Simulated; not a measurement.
# Bands by layer and vacuum level of monolayer C3N4

Wanted: the bands by layer, the work function or ionisation potential, and valence spectra of monolayer C3N4.

Calculated with an electronic-structure code; DFT, r2SCAN, plane-wave PAW, default files, scalar-relativistic.

This is a report of a sequence of runs, with most program output left out.

### Step 1. Set-up

The structure is trigonal, space group R3m (No. 160). The conventional cell has a = 4.784 Å, b = 4.784 Å, c = 10.707 Å, α = 90.00°, β = 90.00°, γ = 120.00°. Nearest to N lie 2 C at 1.33 Å. N has 3 C at 1.46 Å nearest. Nearest to C lie 3 N at 1.33 to 1.46 Å. Farther neighbours and most contacts between anions are not listed.

As a file:

```xyz
7
Lattice="2.3922 1.3811 3.5689 -2.3922 1.3811 3.5689 0.0000 -2.7623 3.5689" Properties=species:S:1:pos:R:3 pbc="T T T"
N    -1.1712    0.6762    3.5687
N     0.0000    0.0000    7.1264
N     0.0000   -1.3524    3.5687
N     1.1712    0.6762    3.5687
C    -1.1261   -0.6502    3.5670
C     1.1261   -0.6502    3.5670
C     0.0000    1.3003    3.5670
```

### Step 2. The crystal that the slab is cut from

The crystal itself, as given and without relaxation, is the reference for what the surface changes.

input.yaml

```yaml
crystal:
  lattice:
    - [2.3922169139, 1.3811470792, 3.5688932122]
    - [-2.3922169139, 1.3811470792, 3.5688932122]
    - [0.0, -2.7622941584, 3.5688932122]
  atoms:
    - { symbol: "N", position: [0.170115, 0.659702, 0.170115] }
    - { symbol: "N", position: [0.665605, 0.665605, 0.665605] }
    - { symbol: "N", position: [0.170115, 0.170115, 0.659702] }
    - { symbol: "N", position: [0.659702, 0.170115, 0.170115] }
    - { symbol: C, position: [0.019328, 0.490067, 0.490067] }
    - { symbol: C, position: [0.490067, 0.019328, 0.490067] }
    - { symbol: C, position: [0.490067, 0.490067, 0.019328] }
kpoints:
  mp_grid: { grid: [8, 8, 8] }
scf:
  occupations: { method: fermi_dirac, width: 0.02 }
  n_extra_bands: 12
hamiltonian:
  xc: r2scan
  pseudopotentials: { kind: paw }
output:
  forces: true
  stress: true
  efg: { contact_densities: true }
  dos:
    projected: true
    de: 0.05
    e_range: [-30, 12]
    nscf_kmesh: { grid: [10, 10, 10] }
```

Command:

```sh
dft run input.yaml --threads 2 --pin off --max-ram 4096MiB --backend cpu --events-out ev --progress --plain --runs-dir out
```

Run time: 15 s. Hardware: 2 threads of Intel Xeon 6975P-C (Granite Rapids), shared host; peak memory 0.62 GiB.

This step gave:

```
free energy                                    : -2291.7373 eV
Fermi energy                                   : 5.666 eV
symmetry operations                            : 6
pressure                                       : -4.788 GPa
gap on the k-mesh                              : 1.820 eV
zero of energy                                 : valence-band maximum
share of occupied states in no projected shell : 0.0076 of the occupied states in the window
```

The spectra weight each projected shell by its atomic cross section (Dirac–Hartree–Slater) and angular factor, for unpolarised light with the analyser at 90° from the beam. Broadening, on top of any smearing of the DOS itself: a Gaussian of 0.45 eV and a Lorentzian of 0.1 eV plus 0.05 times the binding energy (full widths), Fermi edge at 300 K. Curves are cut 10 eV under the photon energy, above any shell that the free atom's threshold puts out of reach, or at the lower edge of the window: 25.1 eV at 100 eV, 25.1 eV at 1486.7 eV, 25.1 eV at 2984.3 eV and 25.1 eV at 5414.7 eV. Dipole terms alone, which is rough above 3 keV; no background, satellites or final-state effects.

Share of each shell in the spectrum's area (%), by photon energy:

```csv
shell,100 eV,1486.7 eV,2984.3 eV,5414.7 eV
N 2s,25.5,71.2,75.6,77.8
N 2p,51.7,7.7,3.9,2.1
C 2s,10.2,19.8,19.9,19.7
C 2p,12.6,1.4,0.6,0.4
```

At this lattice the functional leaves a pressure of -4.8 GPa, which narrows the bands against the functional's own equilibrium.

### Step 3. Relaxation

System of this step: C3N4. The cell holds 7 atoms: 4 N and 3 C. Its edges and angles: a = 4.784 Å, b = 4.784 Å, c = 15.011 Å, α = 90.0°, β = 90.0°, γ = 120.0°. It derives from C3N4. How the cell was made: sheets cut from a layered crystal; 1 sheet. Vacuum lies along c.

The cut or typed positions aren't at rest, and spectra shift with geometry, so the relaxation comes first. A dispersion term is on.

input.yaml

```yaml
crystal:
  lattice:
    - [4.784433828, 0.0, 0.0]
    - [-2.392216914, 4.143441238, 0.0]
    - [0.0, 0.0, 15.0111242401]
  atoms:
    - { symbol: "N", position: [0.836804333, 0.163195667, 0.500370533] }
    - { symbol: "N", position: [0.836804333, 0.673608667, 0.500370533] }
    - { symbol: "N", position: [0.326391333, 0.163195667, 0.500370533] }
    - { symbol: C, position: [0.686174, 0.843087, 0.500258791] }
    - { symbol: C, position: [0.156913, 0.843087, 0.500258791] }
    - { symbol: C, position: [0.156913, 0.313826, 0.500258791] }
    - { symbol: "N", position: [0.333333333, 0.666666667, 0.499629467] }
kpoints:
  mp_grid: { grid: [6, 6, 1] }
scf:
  occupations: { method: fermi_dirac, width: 0.02 }
  n_extra_bands: 8
hamiltonian:
  xc: r2scan
  pseudopotentials: { kind: paw }
  dispersion: d3bj
output:
  forces: true
  write_potential: true
  volumetric_format: []
relax:
  f_tol: 0.03
  max_steps: 45
```

Elapsed: 15 s, on 2 threads; peak memory 1.1 GiB.

Relaxation path:

```csv
step,energy less that of the first step (eV),largest force component (eV/Å)
1,0.0000,0.3786
2,-0.0056,0.1491
3,-0.0065,0.0020
4,-0.0065,0.0025
```

Forces are held to the 6 operations that the run works with; a distortion that breaks them can't arise in this run.

This step gave:

- free energy: -2291.8070 eV
- Fermi energy: -1.528 eV
- gap on the k-mesh: 2.107 eV
- ionisation potential, upper face: 4.859 eV
- upper vacuum level less the lowest empty level (Kohn–Sham affinity): 2.751 eV
- ionisation potential, lower face: 4.859 eV

The relaxation ends 0.9 meV an atom lower, with a largest force component of 0.0025 eV/Å.

### Step 4. Bands by layer

The main run: bands along the zone's path, the projected DOS and the planar potential.

input.yaml

```yaml
crystal:
  lattice:
    - [4.7844338281, 0.0, 0.0]
    - [-2.3922169141, 4.1434412379, 0.0]
    - [0.0, 0.0, 15.0111242401]
  atoms:
    - { symbol: "N", position: [0.8375522202, 0.1624477798, 0.5002165973] }
    - { symbol: "N", position: [0.8375522202, 0.6751044403, 0.5002165973] }
    - { symbol: "N", position: [0.3248955597, 0.1624477798, 0.5002165973] }
    - { symbol: C, position: [0.6873155452, 0.8436577726, 0.5002161948] }
    - { symbol: C, position: [0.1563422274, 0.8436577726, 0.5002161948] }
    - { symbol: C, position: [0.1563422274, 0.3126844548, 0.5002161948] }
    - { symbol: "N", position: [0.3333333333, 0.6666666667, 0.5002190626] }
kpoints:
  mp_grid: { grid: [6, 6, 1] }
scf:
  occupations: { method: fermi_dirac, width: 0.02 }
  n_extra_bands: 8
hamiltonian:
  xc: r2scan
  pseudopotentials: { kind: paw }
output:
  forces: true
  write_potential: true
  volumetric_format: []
  efg: { contact_densities: true }
  dos:
    projected: true
    de: 0.05
    e_range: [-30, 12]
    method: { smearing: { sigma: 0.12, scheme: gaussian } }
  eigenstates:
    kpoints:
      - [0.33333333, 0.33333333, 0.0]
      - [0.31666667, 0.31666667, 0.0]
      - [0.3, 0.3, 0.0]
      - [0.28333333, 0.28333333, 0.0]
      - [0.26666667, 0.26666667, 0.0]
      - [0.25, 0.25, 0.0]
      # [... 40 more points ...]
      - [0.36666667, 0.26666667, 0.0]
      - [0.35, 0.3, 0.0]
    e_range: [-8.0, 6.0]
    unfold:
      supercell_matrix: [[1, 0, 0], [0, 1, 0], [0, 0, 1]]
      layers:
        axis: 3
        edges: [0.23316, 0.466321, 0.466691, 0.533309, 0.533679, 0.76684]
```

Wall time 16 s (2 threads); peak memory 1.1 GiB.

Numbers from this step:

```yaml
free_energy: -2291.6115 eV
symmetry_operations: 12
share_of_occupied_states_in_no_projected_shell: 0.0085 of the occupied states in the window
```

A(k,E), total over k along the path and E. Zero: valence-band maximum.

Values in eV⁻¹, 12 rows by 16 columns, each cell a mean:
```
0.49 0.68 1.20 1.67 1.71 1.53 1.34 1.43 1.66 1.74 1.53 0.96 0.75 0.40 0.19 0.50
0.46 0.84 0.70 0.74 0.96 1.14 1.37 1.26 1.02 0.88 0.43 0.68 0.85 0.88 0.83 0.44
0.05 0.07 0.33 0.89 0.34 0.12 0.14 0.13 0.13 0.64 0.90 0.45 0.31 0.17 0.08 0.06
0.83 0.87 0.86 0.90 1.47 1.66 1.62 1.64 1.68 1.18 0.85 0.75 0.64 0.77 0.85 0.83
0.04 0.04 0.04 0.06 0.08 0.14 0.21 0.17 0.10 0.06 0.04 0.03 0.03 0.03 0.03 0.04
0.04 0.04 0.07 0.22 0.68 1.29 1.68 1.55 0.92 0.59 0.30 0.15 0.12 0.08 0.05 0.04
0.89 0.90 0.89 1.13 1.13 0.53 0.19 0.30 0.90 1.03 0.69 0.78 0.80 0.85 0.91 0.89
0.94 0.98 1.69 1.32 0.81 0.39 0.14 0.21 0.66 1.01 1.61 1.07 0.90 0.89 0.90 0.94
0.85 0.85 0.16 0.13 0.25 0.74 1.13 0.97 0.43 0.21 0.19 0.82 0.96 0.92 0.90 0.83
1.81 1.44 0.90 0.89 1.30 1.59 1.50 1.57 1.52 0.96 0.84 0.98 1.59 1.68 1.74 1.83
0.12 0.37 1.20 1.08 0.44 0.07 0.05 0.06 0.17 0.81 1.24 0.90 0.27 0.16 0.12 0.12
0.83 0.86 0.58 0.70 0.84 0.60 0.44 0.46 0.82 0.85 0.56 0.80 0.85 0.85 0.86 0.82
```
Columns: k along the path (Å⁻¹) from 0 to 2.07; rows upwards: E (eV) from -6.65 to 6.14.

A(k,E), top over k along the path and E. Zero: valence-band maximum.

Ten even steps from '_' (0.01 eV⁻¹) to '@' (0.74 eV⁻¹), each cell a mean:
```
____==##--**##==::..__________..::--####--++##**++::..______
==--....++##====**######****####**++--**##--__________..--==
__..--==....==####++----------==####**..____....::====--..__
______..--::____..--++######++==..______--====--::..________
__________::==..____________________--==::__________________
____________..====..____________--++--::--==========::..____
============++++**@@@@##****%%@@##++==::..________..::======
__________________..::==++==::..____________________________
____________________________________________________________
____________________________________________________________
________________....::::::::::......________________________
________............__________....____................______
::....______....__________________....________________....::
============::______________________..::..........--========
______..::..--========--::--============++++====--..________
__....______________..::--::..____________..............____
--..________..::====++@@@@@@**========--::::::::::..__..::--
==++**++++====::::++++......==++::....::----======******++==
......::____..====..____________--==..____........______....
________::++==..__________________..==++--..________________
____..====::::..____________________::::====::......________
++++==..______........________..::..________::======++++++++
```
Columns: k along the path (Å⁻¹) from 0 to 2.07; rows upwards: E (eV) from -6.65 to 6.14.

A(k,E), middle over k along the path and E. Zero: valence-band maximum.

Values in eV⁻¹, 12 rows by 16 columns, each cell a mean:
```
0.25 0.07 0.05 0.05 0.06 0.08 0.09 0.08 0.07 0.07 0.07 0.08 0.11 0.06 0.06 0.26
0.24 0.43 0.31 0.05 0.05 0.05 0.06 0.06 0.05 0.05 0.06 0.32 0.42 0.44 0.43 0.23
0.03 0.03 0.16 0.43 0.15 0.03 0.02 0.03 0.04 0.29 0.43 0.22 0.15 0.08 0.04 0.03
0.39 0.41 0.41 0.43 0.69 0.76 0.74 0.75 0.78 0.56 0.41 0.37 0.32 0.38 0.41 0.40
0.02 0.02 0.02 0.03 0.04 0.07 0.11 0.09 0.05 0.03 0.02 0.02 0.02 0.02 0.02 0.02
0.02 0.03 0.05 0.18 0.57 1.10 1.43 1.32 0.78 0.50 0.25 0.12 0.09 0.06 0.03 0.02
0.72 0.74 0.74 0.95 0.95 0.45 0.15 0.24 0.76 0.86 0.58 0.66 0.67 0.71 0.75 0.72
0.52 0.55 1.13 0.83 0.42 0.20 0.08 0.11 0.34 0.57 1.07 0.60 0.46 0.46 0.48 0.52
0.68 0.68 0.11 0.07 0.12 0.37 0.56 0.48 0.21 0.11 0.11 0.63 0.74 0.73 0.72 0.66
1.16 0.86 0.42 0.42 0.61 0.75 0.72 0.75 0.72 0.45 0.40 0.50 0.98 1.06 1.11 1.17
0.07 0.27 0.82 0.57 0.21 0.04 0.03 0.04 0.09 0.39 0.74 0.68 0.20 0.11 0.07 0.06
0.37 0.38 0.28 0.54 0.66 0.49 0.38 0.38 0.65 0.66 0.37 0.36 0.38 0.38 0.38 0.37
```
Columns: k along the path (Å⁻¹) from 0 to 2.07; rows upwards: E (eV) from -6.65 to 6.14.

Peaks of A(k,E) at the labelled points: for each region the eleven nearest the zero at most, each over 6 % of that point's highest, and the highest may be left out; weight and spread sum the levels within three half widths or 0.3 eV, so near peaks share levels. Peaks of the spectral function, the first 40 of 66 rows:

```csv
point,weight on,E (eV),A (1/eV),weight near the peak,rms spread of levels (eV)
K,total,-6.53,3.992,1,0
K,total,-4.33,4.056,1,0
K,total,-3.61,4.744,2,0.087
K,total,-3.45,4.738,2,0.087
K,total,-1.61,4.07,1,0
K,total,-1.11,4.04,1,0
K,total,2.51,3.958,1,0
K,total,5.15,3.975,1,0
K,top,-6.53,1.112,0.279,0
K,top,-4.33,1.103,0.276,0
K,top,-3.61,0.46,0.186,0.087
K,top,-3.45,0.441,0.186,0.087
K,top,-1.61,0.953,0.238,0
K,top,-1.11,0.34,0.08,0
K,top,2.51,1.038,0.262,0
K,top,5.15,0.915,0.23,0
K,middle,-6.53,1.756,0.439,0
K,middle,-4.33,1.839,0.446,0
K,middle,-3.61,3.815,1.624,0.087
K,middle,-3.45,3.849,1.624,0.087
K,middle,-1.61,2.152,0.52,0
K,middle,-1.11,3.352,0.839,0
K,middle,2.51,1.87,0.472,0
K,middle,5.15,2.132,0.537,0
Γ,total,-3.59,7.996,2,0
Γ,total,-2.63,4.016,1,0
Γ,total,-0.01,7.933,2,0
Γ,total,2.11,7.932,2,0
Γ,total,4.27,4.015,1,0
Γ,total,5.09,4.28,1,0
Γ,total,5.39,4.289,2,0.15
Γ,top,-3.59,2.089,0.523,0
Γ,top,-2.63,0.988,0.246,0
Γ,top,-0.01,0.552,0.138,0
Γ,top,2.11,2.143,0.541,0
Γ,top,4.27,1.531,0.384,0
Γ,top,5.09,1.356,0.332,0
Γ,top,5.39,0.443,0.418,0.121
Γ,middle,-3.59,3.795,0.948,0
Γ,middle,-2.63,2.027,0.504,0
```

The DOS has structure finer than the step of the table below, so its rows give means over 1 eV, whole bins alone (the curve runs from -25.4 to 7.03 eV). Peaks (eV: height): total -7.5: 5.66, -1.9: 4.25, 2.6: 6.11, 6.0: 4.34; N 2p -7.5: 2.96, -1.9: 3.88, -0.4: 2.88, 2.6: 2.57; C 2p -9.4: 1.69, -7.5: 2.50, -3.8: 1.67, 2.6: 3.36; N 2s -22.8: 1.38, -21.4: 1.53, -19.2: 1.42, -18.3: 1.76; C 2s -23.2: 0.922, -22.8: 1.16, -21.4: 0.901, -13.5: 0.781.

DOS against E, zero at the valence-band maximum; means over each step; values in states/eV/cell:

```csv
E (eV),total,N 2p,C 2p,N 2s,C 2s
-24,0.168,0.0106,0.00354,0.0800,0.0711
-23,1.81,0.206,0.149,0.771,0.658
-22,0.229,0.0245,0.0385,0.101,0.0622
-21,1.37,0.150,0.277,0.594,0.329
-20,0.840,0.0897,0.226,0.362,0.152
-19,1.76,0.189,0.459,0.774,0.319
-18,1.82,0.0536,0.753,0.967,0.0341
-17,5.1e-4,1.6e-5,2.1e-4,2.8e-4,5.7e-6
-16,0,0,0,0,0
-15,0.350,0.172,0.0759,0.0198,0.0758
-14,1.40,0.667,0.320,0.101,0.294
-13,1.30,0.613,0.308,0.103,0.263
-12,0.778,0.383,0.243,0.0455,0.0972
-11,1.16,0.581,0.390,0.0601,0.115
-10,0.976,0.508,0.413,0.00906,0.0344
-9,1.49,0.785,0.586,0.0315,0.0709
-8,2.52,1.33,1.08,0.0269,0.0300
-7,2.31,1.29,0.908,0.0729,0.0121
-6,1.68,1.01,0.480,0.163,0.00455
-5,1.29,0.830,0.239,0.199,0.00517
-4,2.70,1.57,0.997,0.110,0.00270
-3,1.02,0.787,0.0470,0.167,0.00388
-2,2.34,2.18,0.0559,0.0726,0.00154
-1,1.43,1.16,0.0374,0.197,0.00750
0,1.25,1.05,0.0206,0.151,0.00322
1,0,0,0,0,0
2,0.798,0.339,0.432,0,0
3,1.72,0.731,0.940,0,0
4,1.01,0.346,0.446,0.00389,0.00997
5,1.96,0.284,0.384,0.0215,0.0387
6,2.54,0.00622,0.0704,0.0675,0.0876
```

Simulated valence spectra by photon energy, shown to 13 eV, since a deeper line would dwarf them at some energies; the 100 % can be that line's tail at the edge; this run's widths, added to any smearing of the DOS itself: Gaussian 0.6 eV, Lorentzian 0.05 eV plus 0.03 an eV of depth. The intensity by binding energy, zero at the valence-band maximum; values in % of the maximum within 13 eV:

```csv
binding energy (eV),150 eV,250 eV,1486.7 eV,9251.7 eV
-1,1.34,1.33,1.33,1.32
0,48.7,48.0,45.9,45.4
1,52.6,52.9,53.7,53.9
2,94.7,81.5,44.3,34.6
3,44.4,45.2,47.7,48.4
4,74.0,64.2,38.7,32.4
5,44.7,45.0,46.6,47.2
6,56.7,54.0,47.6,46.1
7,61.9,53.2,30.7,25.0
8,60.1,49.7,22.2,14.9
9,41.5,37.3,25.6,21.9
10,36.1,32.1,21.3,17.8
11,37.3,37.3,36.9,35.4
12,32.0,33.4,36.6,35.9
```

Maxima picked by a test of local sharpness, so broad peaks and shoulders can be missing; peaks within 0.45 eV of a curve's cut are left out. Valence peaks, by row, the first 40 of 52 rows:

```csv
photon energy (eV),binding energy (eV),height (% of the maximum within 13 eV),main shell,its share (%)
150,23,83.02,N 2s,58.22
150,21.25,67.8,N 2s,63.92
150,19.25,103.7,N 2s,68.51
150,18.3,95.04,N 2s,81.13
150,13.5,60.45,N 2p,38.87
150,11.8,34.22,N 2p,46.39
150,10.7,42.76,N 2p,53.7
150,9.346,49.02,N 2p,61.79
150,7.496,81.36,N 2p,69.6
150,5.696,59.52,N 2p,58.69
150,4.346,77.37,N 2p,61.94
150,1.996,95.29,N 2p,88.34
150,0.4963,100,N 2p,68.89
250,23,116,N 2s,62.27
250,21.25,94.03,N 2s,68.87
250,19.25,143.1,N 2s,74.21
250,18.3,132.5,N 2s,86.94
250,13.5,67.38,C 2s,40.77
250,11.8,35.67,N 2p,35.05
250,10.75,41.73,N 2p,42.97
250,9.346,43.8,N 2p,54.48
250,7.496,67.02,N 2p,66.55
250,5.646,59.51,N 2p,45.97
250,4.446,76.59,N 2p,46.93
250,1.996,82.03,N 2p,80.83
250,0.4963,100,N 2p,54.26
1487,23,204.6,N 2s,68.56
1487,21.25,165.8,N 2s,75.84
1487,19.25,252.5,N 2s,81.66
1487,18.3,239.6,N 2s,93.36
1487,13.5,84.08,C 2s,53.08
1487,11.8,38.97,C 2s,47.09
1487,10.8,38.89,C 2s,44.01
1487,9.296,29.78,C 2s,40.81
1487,5.646,60.84,N 2s,86.17
1487,4.546,81.06,N 2s,87.86
1487,2.696,60,N 2s,85.67
1487,1.896,44.78,N 2s,65.45
1487,0.4963,100,N 2s,85.67
9252,23,221.7,N 2s,71.37
```

From the valence-band maximum. The planar mean, electrostatic potential by z:

```csv
z (Å),"planar mean, electrostatic potential (eV)"
0.0,4.86
0.5,4.86
1.0,4.86
1.5,4.86
2.0,4.86
2.5,4.86
3.0,4.86
3.5,4.86
4.0,4.86
4.5,4.86
5.0,4.85
5.5,4.82
6.0,4.60
6.5,3.15
7.0,-7.25
7.5,-24.4
8.0,-8.03
8.5,3.03
9.0,4.58
9.5,4.82
10.0,4.85
10.5,4.86
11.0,4.86
11.5,4.86
12.0,4.86
12.5,4.86
13.0,4.86
13.5,4.86
14.0,4.86
14.5,4.86
```

[end of part 1 of 2]

[Logs are printed without paths, hosts, clocks, repeated set-up lines and the standing remarks that a program may print on its own settings, such as how far it seeks lower states.]

[Hosts, paths, dates, database ids (printed as entryN), source tags and the programs' standing remarks are cut or masked in the printed files.]

[Maps of the electrostatic potential energy from the program leave out the sawtooth potential of an applied field or a dipole correction, so their vacuum need not be flat; work functions include it.]
